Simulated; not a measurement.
# One crystal, many levels of theory: InSe (layers cut from the bulk crystal), part 2 of 2

Which level of theory is worth its cost for the gap of InSe (layers cut from the bulk crystal)?

Density functionals, hybrids and G0W0, plane waves, PAW. Known limits of the many-body steps: not at the basis limit; coarse mesh for a sheet; no spin-orbit coupling.

So far. Step 5 (HSE06 on the 6×6×1 mesh): The gap stands +0.78 eV against PBE. Step 6 (PBE0 on the 6×6×1 mesh): The gap stands +1.43 eV against PBE.

In doubt: masses and optical values from hybrid runs of this build are listed as unsure (step 8), which bears on the screening that GW takes from such a start.

## Step 7: G0W0@PBE, 6×6×1 mesh, 776 empty bands, screening to 80 eV

G0W0 replaces the xc potential by the self-energy, built once from these orbitals. Only a window of levels is corrected, while the sums run over the empty bands that the input names.

This step: G0W0 on PBE, plane waves, PAW.

Input file input.yaml:

```yaml
crystal:
  lattice:
    - [4.0283608186, 0.0, 0.0]
    - [-2.0141804093, 3.4886628045, 0.0]
    - [0.0, 0.0, 34.0]
  atoms:
    - { symbol: Se, position: [0.3333333333, 0.6666666667, 0.4208345916] }
    - { symbol: In, position: [0.6666666667, 0.3333333333, 0.4589064024] }
    - { symbol: In, position: [0.6666666667, 0.3333333333, 0.5410935976] }
    - { symbol: Se, position: [0.3333333333, 0.6666666667, 0.5791654084] }
  periodic: [true, true, false]
kpoints:
  mp_grid: { grid: [6, 6, 1] }
hamiltonian:
  xc: pbe
scf:
  occupations: { method: fixed }
  convergence: { dr2_threshold: 1.0e-10 }
gw:
  n_empty_bands: 776
  ecut_chi: 80.0
  qp_bands: [v2, c2]
  qp_kpoints: band_edges
  screening: { model: contour_deformation }
```

Run with:

```sh
$ dft run input.yaml --threads 3 --pin off --max-ram 92160MiB --backend cuda --events-out ev --progress --plain --runs-dir out --devices 1 --max-vram 13GiB  # rebuilt from the run's record
```

Numbers of over 12 decimals in the logs are rounded to 6 here.

What it wrote:

```text
GPUs: using 1 of 1 available (devices: 1).
[...]
GPU FFT provider: cuFFT
GPU libraries: cuBLAS 13.8.2, cuFFT 12.4.0, cuSOLVER 12.3.4
Crystal: 4 atoms, lattice volume = 477.822 Å³
Basis set: ecut = 420 eV, 9353 PW (Γ)
Bands: 35, of which v1, the nominal top of the filled ones, is band 29 counted from 1 (28 counted from 0)
Symmetry: 12 space group operations
[...]
k-points: 7 of 36 (time reversal used)
[...]
1    31     -2.4826    -7.4130    -3.6109   -11.4969  0.7685    -2.0034    -2.0096  root
[...]
6    28     -7.2465   -16.8278     2.1537   -13.9260  0.7078    -8.0190    -7.9945  root
     6    29     -7.0576   -14.8603     1.2710   -12.7865  0.7465    -7.8797    -7.8604  root
     6    30     -3.4140    -6.9279    -3.0834   -10.3020  0.7731    -3.1215    -3.1234  root
     6    31     -2.8801   -10.3925    -3.5421   -14.5777  0.7587    -2.2265    -2.2370  root
[key lines of the parts left out:]
SCF converged after 9 iterations
Free energy (F): -22135.920506 eV
Fermi energy:    -5.989695 eV
```

Elapsed: 35 s, on 1 × NVIDIA H100 80GB HBM3 (shared by 6 runs) with 3 threads of AMD EPYC 7R13 (Zen 3), shared host; peak memory 2.9 GiB; 42 s of CPU time.

Numbers from this step:

| Property | Result |
| --- | --- |
| bands summed | 805 |
| plane waves in the screening matrix | 727 |
| G0W0 gap on the mesh | 2.832 eV |
| k of the valence top | 0, 0.1667, 0 |
| k of the conduction bottom | 0, 0, 0 |
| starting gap on the mesh | 1.625 eV |
| least direct G0W0 gap on the computed points | 2.899 eV |

The gap on the mesh goes from 1.62 eV to 2.83 eV, a correction of +1.21 eV. Between the two edge states, bare exchange in place of the xc potential would open the gap by 5.31 eV, and correlation takes back 4.10 eV.

## Step 8: G0W0@HSE06, 6×6×1 mesh, 360 empty bands, screening to 48 eV

The same correction from a different start measures what one shot leaves open. Bands and cutoff are not those of the step before, so part of the change comes from them.

This step: G0W0 on HSE06, plane waves, PAW.

input.yaml: that of step 7 with these lines changed.

```diff
@@ -14,9 +14,8 @@
 hamiltonian:
-  xc: pbe
+  xc: hse06
 scf:
   occupations: { method: fixed }
-  convergence: { dr2_threshold: 1.0e-10 }
 gw:
-  n_empty_bands: 776
-  ecut_chi: 80.0
+  n_empty_bands: 360
+  ecut_chi: 48.0
   qp_bands: [v2, c2]
```

What it wrote:

```text
GPUs: using 1 of 1 available (devices: 1).
[...]
GPU FFT provider: cuFFT
GPU libraries: cuBLAS 13.8.2, cuFFT 12.4.0, cuSOLVER 12.3.4
Crystal: 4 atoms, lattice volume = 477.822 Å³
Basis set: ecut = 420 eV, 9353 PW (Γ)
Bands: 35, of which v1, the nominal top of the filled ones, is band 29 counted from 1 (28 counted from 0)
Symmetry: 12 space group operations
[...]
k-points: 7 of 36 (time reversal used)
[...]
1    30     -3.1768   -10.1303    -2.8356   -13.7098  0.7991    -2.4246    -2.4331  root
     1    31     -2.2309    -7.0359    -3.2413   -10.8216  0.8035    -1.6816    -1.6864  root
[...]
6    28     -7.9826   -16.8321     2.0774   -14.5659  0.7533    -8.1723    -8.1714  root
     6    29     -7.6704   -14.8406     1.3034   -13.2132  0.7843    -7.9960    -7.9943  root
     6    30     -3.3614    -6.5837    -2.8328    -9.8276  0.8063    -2.9479    -2.9504  root
     6    31     -2.5388    -9.9708    -3.1163   -13.8739  0.7960    -1.7415    -1.7521  root
[key lines of the parts left out:]
Free energy (F): -22146.944187 eV
Fermi energy:    -6.539657 eV
```

Run time: 75 s. Hardware: 1 × NVIDIA H100 80GB HBM3 (shared by 6 runs) with 3 threads; peak memory 2.5 GiB; 94 s of CPU time.

This step gave:

```yaml
bands_summed: 389
plane_waves_in_the_screening_matrix: 351
g0w0_gap_on_the_mesh: 3.312 eV
k_of_the_valence_top: 0, 0.1667, 0
k_of_the_conduction_bottom: 0, 0, 0
starting_gap_on_the_mesh: 2.406 eV
least_direct_g0w0_gap_on_the_computed_points: 3.385 eV
```

Against the run with 6×6×1 mesh, 776 empty bands, screening to 80 eV on PBE, the gap moves by +0.48 eV, while the start moved by +0.78 eV.

## Step 9: All levels together

Times are wall times on 1 × NVIDIA H100 80GB HBM3 (shared by 6 runs) with 3 threads of AMD EPYC 7R13 (Zen 3), shared host, good to a factor of about two. G0W0 rows are gaps on the mesh, lowered by the amount that the mesh misses the start's edges, a rough step that assumes the same correction there, and left as they are where G0W0 moved an edge. Each GW time includes its own self-consistent start, and the row with a band path holds that path's cost.

```
     level   mesh  empty bands, cutoff  gap (eV)  least direct gap (eV)   time
       PBE  6×6×1                    -      1.62                   1.69   12 s
   PBE+SOC  6×6×1                    -      1.60                   1.63   11 s
    r2SCAN  6×6×1                    -      2.05                   2.10  7.4 s
     HSE06  6×6×1                    -      2.40                   2.46   45 s
      PBE0  6×6×1                    -      3.06                   3.12   31 s
  G0W0@PBE  6×6×1           776, 80 eV      2.83                      -   35 s
G0W0@HSE06  6×6×1           360, 48 eV      3.31                      -   75 s
```

## Step 10: Results

```yaml
pbe: 1.62 eV
pbe_soc: 1.60 eV
r2scan: 2.05 eV
hse06: 2.40 eV
pbe0: 3.06 eV
g0w0_pbe: 2.83 eV (805 bands)
g0w0_hse06: 3.31 eV (389 bands)
how_g0w0_is_read: gap on the mesh, lowered by the amount that the mesh misses the start's edges, a rough step that assumes the same correction there
known_limits: not at the basis limit; coarse mesh for a sheet; no spin-orbit coupling
```

The lowest rung within 0.25 eV of G0W0@PBE is PBE0 (3.06 eV), though that yardstick moves with the start of G0W0. Of the functionals, PBE0 lies nearest G0W0@PBE (+0.23 eV). The G0W0 values span 0.48 eV over their starting points, which themselves span 0.78 eV; the highest and lowest are at different counts of bands, so the spread is not like for like. PBE0 lies 0.65 eV above HSE06, from the long-range exchange that HSE06 screens away. Spin-orbit coupling changes the PBE gap by −0.02 eV; only rows marked SOC hold it. The G0W0 rows differ in bands and cutoff, so their differences hold a basis part of either sign. Bands and cutoff are finite, so the gap is not at the basis limit. The miss can reach some tenths of an eV and take either sign; the mesh is an error of its own. The mesh in the plane is coarse for a sheet; gap and any exciton binding can still move on denser ones.

[Paths, hosts, dates, memory and timing lines, banners, echoed tables and standing remarks are left out of the program output.]

[Logs are printed without paths, hosts, clocks, repeated set-up lines and the standing remarks that a program may print on its own settings, such as how far it seeks lower states.]

[Runs of the session that timed out or met a known fault of the program may be left out.]

[Cells called generated may have been cut or substituted from an entry of the Crystallography Open Database or the Materials Project.]

[Hosts, paths, dates, database ids (printed as entryN), source tags and the programs' standing remarks are cut or masked in the printed files.]
